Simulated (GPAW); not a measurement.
# CdF2: what the settings do to the optical spectrum

Settings are changed, step by step, from a base run on CdF2.

Method: DFT, LDA, plane-wave PAW (GPAW data sets), scalar-relativistic, RPA, optical limit, in GPAW 26.7.0.

### Step 1. Set-up

It takes space group Fm-3m (No. 225, cubic). Conventional cell: a = 5.388 Å, b = 5.388 Å, c = 5.388 Å, α = 90.00°, β = 90.00°, γ = 90.00°. Nearest to Cd lie 8 F at 2.33 Å. F has 4 Cd at 2.33 Å nearest. Farther neighbours and most contacts between anions are not listed.

### Step 2. Ground state

First the ground state: is it a metal or has it a gap?

This step: DFT, LDA, plane-wave PAW (GPAW data sets), scalar-relativistic, ground state (GPAW 26.7.0).

The input, gs.py:

```python
from ase import Atoms
from ase.dft.bandgap import bandgap
from gpaw import GPAW, PW, FermiDirac

atoms = Atoms(['Cd', 'F', 'F'],
              cell=[[0.000000000000, 2.694000000000, 2.694000000000],
                    [2.694000000000, 0.000000000000, 2.694000000000],
                    [2.694000000000, 2.694000000000, 0.000000000000]],
              scaled_positions=[[0.000000000000, 0.000000000000, 0.000000000000],
                                [0.750000000000, 0.750000000000, 0.750000000000],
                                [0.250000000000, 0.250000000000, 0.250000000000]],
              pbc=[True, True, True])
atoms.calc = GPAW(mode=PW(500), xc='LDA', kpts={'size': (7, 7, 7), 'gamma': True},
                  occupations=FermiDirac(0.05), maxiter=150, txt='gs.txt')
print('energy (eV)', atoms.get_potential_energy())
print('Fermi level (eV)', atoms.calc.get_fermi_level())
print('valence electrons', atoms.calc.get_number_of_electrons())
print('gap (eV)', bandgap(atoms.calc, output=None)[0])
print('direct gap (eV)', bandgap(atoms.calc, direct=True, output=None)[0])
atoms.calc.write('gs.gpw')
```

Started as:

```console
> OMP_NUM_THREADS=1 python gs.py
```

Numbers of over 12 decimals in the logs are rounded to 6 here.

What it wrote:

```text
__  _  _
 | _ |_)|_||  |
 |__||  | ||/\| - 26.7.0

Versions:
  Python: 3.12.14
  ASE:    3.29.0
  Numpy:  2.5.5
  Scipy:  1.18.1
  Libxc:  7.0.0

Input parameters:
  mode=PW(ecut=500.0),
  kpts=MonkhorstPack(size=(7, 7, 7), gamma=True),
  maxiter=150,
  occupations=Occupations(name='fermi-dirac', width=0.05, fixmagmom=False),
  xc=XC(name='LDA')

Diagonalizing LCAO Hamiltonian
Converting LCAO to pw mode

[...]
|         15 |        13.706 |     0.000 |
|         16 |        13.706 |     0.000 |

Gap: 2.832 eV
Transition (v -> c):
  (s=0, k=9, n=12, [0.43, 0.29, -0.29]) -> (s=0, k=0, n=13, [0.00, 0.00, 0.00])
Direct/indirect transitions are different
Direct gap: 3.218 eV
Transition at: (s=0, k=0, n=12, [0.00, 0.00, 0.00])

--- standard output ---
energy (eV) -12.619257
Fermi level (eV) 2.465605
valence electrons 26.0
gap (eV) 2.832222
direct gap (eV) 3.218371
[key lines of the parts left out:]
Converged in 8 steps
Free energy:     -12.619257
dipole moment: (-17.503446, -17.503446, -17.503446)  # |e|*Ang
```

The job ended after 5.7 s (1 thread of Arm Neoverse V2, shared host; peak memory 0.13 GiB).

This step gave:

| Property | Result |
| --- | --- |
| energy | -12.62 eV |
| Fermi energy | 2.466 eV |
| gap on the k-mesh | 2.832 eV |
| direct gap on the mesh | 3.218 eV |
| electrons | 26 |

There is a gap, 2.83 eV on this mesh (points off the mesh can give less), so no carriers' term is needed.

### Step 3. Bands for the response

The response needs many more empty bands than the density does.

This step: DFT, LDA, plane-wave PAW (GPAW data sets), scalar-relativistic, bands at fixed density (GPAW 26.7.0).

The input, nscf.py:

```python
from ase.dft.bandgap import bandgap
from gpaw import GPAW, FermiDirac

calc = GPAW('gs.gpw').fixed_density(kpts={'size': (16, 16, 16), 'gamma': True}, nbands=40, convergence={'bands': 34},
                                    occupations=FermiDirac(0.001), txt='nscf.txt')
print('gap (eV)', bandgap(calc, output=None)[0])
print('direct gap (eV)', bandgap(calc, direct=True, output=None)[0])
print('top band over the Fermi level (eV)', min(calc.get_eigenvalues(kpt=k)[33] for k in range(len(calc.get_ibz_k_points()))) - calc.get_fermi_level())
calc.write('full.gpw', mode='all')
```

Started as:

```console
> OMP_NUM_THREADS=1 python nscf.py
```

What it wrote:

```text
Diagonalizing LCAO Hamiltonian
Converting LCAO to pw mode
convergence criteria:
- Maximum integral of absolute [eigenst]ate change: 4e-08 eV^2 / valence electron
maximum number of iterations: 150

SCF iterations
|iter     |      energy | eigst |  dens |
|iter:   1||             | +3.27 |       |
|iter:   2||             | +1.69 |       |
|iter:   3||             | +0.67 |       |
[...]
|iter:  12||             | -6.17 |       |
|iter:  13||             | -6.85 |       |
|iter:  14||             | -7.41c|       |
SCF steps: 14
  __  _  _
 | _ |_)|_||  |
 |__||  | ||/\| - 26.7.0

Versions:
  Python: 3.12.14
  ASE:    3.29.0
  Numpy:  2.5.5
  Scipy:  1.18.1
  Libxc:  7.0.0

Input parameters:
  mode=PW(ecut=500.0),
  convergence={'bands': 34},
  gpts=array([20, 20, 20]),
  kpts=MonkhorstPack(size=(16, 16, 16), gamma=True),
  maxiter=150,
  nbands=40,
  occupations=Occupations(name='fermi-dirac', width=0.001, fixmagmom=False),
  parallel={},
  xc=XC(name='LDA')

--- standard output ---
gap (eV) 2.775428
direct gap (eV) 3.218371
top band over the Fermi level (eV) 34.033843
```

It took 1.8 min on 1 thread; peak memory 0.27 GiB.

Numbers from this step:

```
gap on the k-mesh : 2.775 eV
```

### Step 4. Dielectric function, RPA

Local fields let the induced charge screen the field inside the cell, which as a rule lowers ε, most along directions where the density is uneven.

This step: DFT, LDA, plane-wave PAW (GPAW data sets), scalar-relativistic, RPA, optical limit (GPAW 26.7.0).

The input, df.py:

```python
from gpaw.response.df import DielectricFunction

df = DielectricFunction('full.gpw', frequencies={'type': 'nonlinear', 'domega0': 0.03, 'omega2': 8},
                        ecut=50,
                        eta=0.15,
                        nbands=34,
                        txt='df.txt')
for direction in ['x']:
    df.get_dielectric_function(xc='RPA', direction=direction, filename=f'df_{direction}.csv')
```

Started as:

```console
> OMP_NUM_THREADS=1 python df.py
```

What it wrote:

```text
Using integrator: PointIntegrator
NonLinearFrequencyDescriptor(from 0.000 to 60.499 eV, 489 points)
Nonperiodic BCs:  [False False False]
Using integrator: PointIntegrator
NonLinearFrequencyDescriptor(from 0.000 to 60.499 eV, 489 points)
Nonperiodic BCs:  [False False False]

Calculating chi0 body with:
    Ground state adapter containing:
    Number of spins: 1
    Number of kpoints: 4096
    Number of irreducible kpoints: 145
    Number of completely occupied states: 13
    Number of partially occupied states: 13

    Linear response parametrization:
    q_c: [0.0, 0.0, 0.0]
[...]
Calculating chi0 optical extensions with:
    Ground state adapter containing:
    Number of spins: 1
    Number of kpoints: 4096
    Number of irreducible kpoints: 145
    Number of completely occupied states: 13
    Number of partially occupied states: 13

    Linear response parametrization:
    Number of frequency points: 489
    Planewave cutoff: 50.0
    Number of bands: 34
    Number of planewaves: 27
    Broadening (eta): 0.15
Integrating chi0 head and wings.

Symmetries of q_c:
    Direct symmetries (Uq -> q): 48
    Indirect symmetries (TUq -> q): 0
In total 48 allowed symmetries.

145 groups of equivalent kpoints. 96.4599609375% reduction.

Integral kind: spectral function wings
```

Elapsed: 13 s, on 1 thread; peak memory 0.24 GiB.

Numbers from this step:

```
electronic dielectric constant ε∞, mean over x, y and z (by symmetry where fewer were run) : 2.760
main peak of Im epsilon, first axis                                                        : 9.906 eV
centre of weight of the strongest loss peak in the window                                  : 16.37 eV
```

The Im ε, E ∥ x has structure finer than the step of the table below, so its rows give means over 1 eV, whole bins alone (the curve runs from 0 to 19.9 eV). Peaks (eV: height): 6.4: 1.48, 9.9: 2.79, 12.0: 2.30, 13.3: 2.52.

Values under the direct gap are tails of Lorentzian lines. Im ε, E ∥ x against photon energy; means over each step:

```csv
photon energy (eV),"Im ε, E ∥ x"
1,0.00873
2,0.0223
3,0.0760
4,0.618
5,1.16
6,1.34
7,1.34
8,1.12
9,1.50
10,2.42
11,1.34
12,1.90
13,2.11
14,2.21
15,1.25
16,0.953
17,0.835
18,0.892
19,0.721
```

### Step 5. Broadening, 0.3 eV

Only the lines' width or shape changes, not the transitions.

Edit df.py of step 4 so:

```diff
@@ -4,3 +4,3 @@
                         ecut=50,
-                        eta=0.15,
+                        eta=0.3,
                         nbands=34,
```

Started as:

```console
> OMP_NUM_THREADS=1 python df.py
```

What it wrote:

```text
Using integrator: PointIntegrator
NonLinearFrequencyDescriptor(from 0.000 to 60.499 eV, 489 points)
Nonperiodic BCs:  [False False False]
Using integrator: PointIntegrator
NonLinearFrequencyDescriptor(from 0.000 to 60.499 eV, 489 points)
Nonperiodic BCs:  [False False False]

Calculating chi0 body with:
    Ground state adapter containing:
    Number of spins: 1
    Number of kpoints: 4096
    Number of irreducible kpoints: 145
    Number of completely occupied states: 13
    Number of partially occupied states: 13

    Linear response parametrization:
    q_c: [0.0, 0.0, 0.0]
[...]
Calculating chi0 optical extensions with:
    Ground state adapter containing:
    Number of spins: 1
    Number of kpoints: 4096
    Number of irreducible kpoints: 145
    Number of completely occupied states: 13
    Number of partially occupied states: 13

    Linear response parametrization:
    Number of frequency points: 489
    Planewave cutoff: 50.0
    Number of bands: 34
    Number of planewaves: 27
    Broadening (eta): 0.3
Integrating chi0 head and wings.

Symmetries of q_c:
    Direct symmetries (Uq -> q): 48
    Indirect symmetries (TUq -> q): 0
In total 48 allowed symmetries.

145 groups of equivalent kpoints. 96.4599609375% reduction.

Integral kind: spectral function wings
```

It took 13 s on 1 thread; peak memory 0.24 GiB.

Read-outs, printed or worked out from the files:

```
electronic dielectric constant ε∞, mean over x, y and z (by symmetry where fewer were run) : 2.758
main peak of Im epsilon, first axis                                                        : 9.916 eV
```

The Im ε has structure finer than the step of the table below, so its rows give means over 1 eV, whole bins alone (the curve runs from 0 to 19.9 eV). Peaks (eV: height): base run 6.4: 1.48, 9.9: 2.79, 12.0: 2.30, 13.3: 2.52; broadening, 0.3 eV 9.9: 2.39, 13.4: 2.29.

The runs together. The Im ε by photon energy; means over each step:

```csv
photon energy (eV),base run,"broadening, 0.3 eV"
1,0.00873,0.0174
2,0.0223,0.0442
3,0.0760,0.131
4,0.618,0.612
5,1.16,1.11
6,1.34,1.29
7,1.34,1.30
8,1.12,1.17
9,1.50,1.52
10,2.42,2.19
11,1.34,1.46
12,1.90,1.83
13,2.11,2.04
14,2.21,2.07
15,1.25,1.30
16,0.953,0.974
17,0.835,0.858
18,0.892,0.886
19,0.721,0.761
```

ε∞ stays at 2.76 and the main peak hardly moves (9.906 to 9.916 eV), at about the same cost with the bands' step included (this step alone took 13 s, against 13 s).

### Step 6. Fewer bands

Against step 4, at the same geometry, the band count changes.

How many empty bands does the window need?

Edit df.py of step 5 so:

```diff
@@ -4,4 +4,4 @@
                         ecut=50,
-                        eta=0.3,
-                        nbands=34,
+                        eta=0.15,
+                        nbands=20,
                         txt='df.txt')
```

Started as:

```console
> OMP_NUM_THREADS=1 python df.py
```

What it wrote:

```text
Using integrator: PointIntegrator
NonLinearFrequencyDescriptor(from 0.000 to 42.305 eV, 443 points)
Nonperiodic BCs:  [False False False]
Using integrator: PointIntegrator
NonLinearFrequencyDescriptor(from 0.000 to 42.305 eV, 443 points)
Nonperiodic BCs:  [False False False]

Calculating chi0 body with:
    Ground state adapter containing:
    Number of spins: 1
    Number of kpoints: 4096
    Number of irreducible kpoints: 145
    Number of completely occupied states: 13
    Number of partially occupied states: 13

    Linear response parametrization:
    q_c: [0.0, 0.0, 0.0]
[...]
Calculating chi0 optical extensions with:
    Ground state adapter containing:
    Number of spins: 1
    Number of kpoints: 4096
    Number of irreducible kpoints: 145
    Number of completely occupied states: 13
    Number of partially occupied states: 13

    Linear response parametrization:
    Number of frequency points: 443
    Planewave cutoff: 50.0
    Number of bands: 20
    Number of planewaves: 27
    Broadening (eta): 0.15
Integrating chi0 head and wings.

Symmetries of q_c:
    Direct symmetries (Uq -> q): 48
    Indirect symmetries (TUq -> q): 0
In total 48 allowed symmetries.

145 groups of equivalent kpoints. 96.4599609375% reduction.

Integral kind: spectral function wings
```

Wall time 7.8 s (1 thread); peak memory 0.24 GiB.

Numbers from this step:

- electronic dielectric constant ε∞, mean over x, y and z (by symmetry where fewer were run): 2.583
- main peak of Im epsilon, first axis: 9.907 eV

The runs together. Table of Im ε by photon energy; read off at these points:

```csv
photon energy (eV),base run,fewer bands
0.0,0,0
1.0,0.00856,0.00847
2.0,0.0216,0.0214
3.0,0.0607,0.0601
4.0,0.642,0.637
5.0,1.19,1.18
6.0,1.29,1.28
6.4,1.47,1.46
7.0,1.41,1.39
8.0,1.03,1.02
9.0,1.41,1.41
10.0,2.71,2.73
11.0,1.16,1.17
12.0,2.27,2.32
13.0,2.14,-
13.3,2.50,-
14.0,2.22,-
15.0,1.18,-
16.0,1.05,-
17.0,0.845,-
17.4,0.976,-
18.0,0.873,-
19.0,0.695,-
```

ε∞ goes from 2.76 to 2.58 and the main peak stays at 9.91 eV, at about the same cost with the bands' step included (this step alone took 7.8 s, against 13 s).

The most distinct maxima of the Im ε (base run) lie at 6.44, 9.89, 12.02 and 13.34 eV, the highest at 9.89 eV. 

### Step 7. Scissors of 2 eV

The gap is opened by hand; the transitions move up and the static response falls.

Edit df.py of step 6 so:

```diff
@@ -5,3 +5,4 @@
                         eta=0.15,
-                        nbands=20,
+                        nbands=34,
+                        eshift=2,
                         txt='df.txt')
```

Started as:

```console
> OMP_NUM_THREADS=1 python df.py
```

What it wrote:

```text
Using integrator: PointIntegrator
NonLinearFrequencyDescriptor(from 0.000 to 60.499 eV, 489 points)
Nonperiodic BCs:  [False False False]
Using integrator: PointIntegrator
NonLinearFrequencyDescriptor(from 0.000 to 60.499 eV, 489 points)
Nonperiodic BCs:  [False False False]

Calculating chi0 body with:
    Ground state adapter containing:
    Number of spins: 1
    Number of kpoints: 4096
    Number of irreducible kpoints: 145
    Number of completely occupied states: 13
    Number of partially occupied states: 13

    Linear response parametrization:
    q_c: [0.0, 0.0, 0.0]
[...]
Calculating chi0 optical extensions with:
    Ground state adapter containing:
    Number of spins: 1
    Number of kpoints: 4096
    Number of irreducible kpoints: 145
    Number of completely occupied states: 13
    Number of partially occupied states: 13

    Linear response parametrization:
    Number of frequency points: 489
    Planewave cutoff: 50.0
    Number of bands: 34
    Number of planewaves: 27
    Broadening (eta): 0.15
Integrating chi0 head and wings.

Symmetries of q_c:
    Direct symmetries (Uq -> q): 48
    Indirect symmetries (TUq -> q): 0
In total 48 allowed symmetries.

145 groups of equivalent kpoints. 96.4599609375% reduction.

Integral kind: spectral function wings
```

Run time: 13 s. Hardware: 1 thread; peak memory 0.24 GiB.

Numbers from this step:

| Quantity | Value |
| --- | --- |
| electronic dielectric constant ε∞, mean over x, y and z (by symmetry where fewer were run) | 2.462 |
| main peak of Im epsilon, first axis | 11.91 eV |

The Im ε has structure finer than the step of the table below, so its rows give means over 0.5 eV, whole bins alone (the curve runs from 0 to 19.9 eV). Peaks (eV: height): base run 6.44: 1.48, 9.89: 2.79, 12.02: 2.30, 13.34: 2.52; scissors of 2 eV 8.39: 1.47, 11.94: 2.78, 14.04: 2.31, 15.34: 2.53.

The runs together. Im ε against photon energy; means over each step:

```csv
photon energy (eV),base run,scissors of 2 eV
0.5,0.00409,0.00178
1.0,0.00860,0.00364
1.5,0.0141,0.00567
2.0,0.0218,0.00798
2.5,0.0343,0.0108
3.0,0.0640,0.0142
3.5,0.200,0.0190
4.0,0.630,0.0260
4.5,0.990,0.0380
5.0,1.19,0.0674
5.5,1.28,0.203
6.0,1.31,0.633
6.5,1.38,0.993
7.0,1.35,1.19
7.5,1.27,1.28
8.0,1.08,1.31
8.5,1.18,1.38
9.0,1.43,1.36
9.5,2.11,1.27
10.0,2.63,1.08
10.5,1.82,1.19
11.0,1.22,1.43
11.5,1.48,2.12
12.0,2.14,2.63
12.5,1.68,1.83
13.0,2.14,1.22
13.5,2.45,1.48
14.0,2.23,2.13
14.5,1.76,1.69
15.0,1.20,2.14
15.5,1.07,2.45
16.0,0.999,2.23
16.5,0.720,1.76
17.0,0.841,1.20
17.5,0.942,1.07
18.0,0.880,1.00
18.5,0.848,0.725
19.0,0.704,0.843
19.5,0.720,0.944
```

ε∞ goes from 2.76 to 2.46 and the main peak goes from 9.91 to 11.9 eV, at about the same cost with the bands' step included (this step alone took 13 s, against 13 s).

[end of part 1 of 2]

[Machine, clock and banner lines and Python warnings are left out of the logs.]

[Logs are printed without paths, hosts, clocks, repeated set-up lines and the standing remarks that a program may print on its own settings, such as how far it seeks lower states.]

[Hosts, paths, dates, database ids (printed as entryN), source tags and the programs' standing remarks are cut or masked in the printed files.]
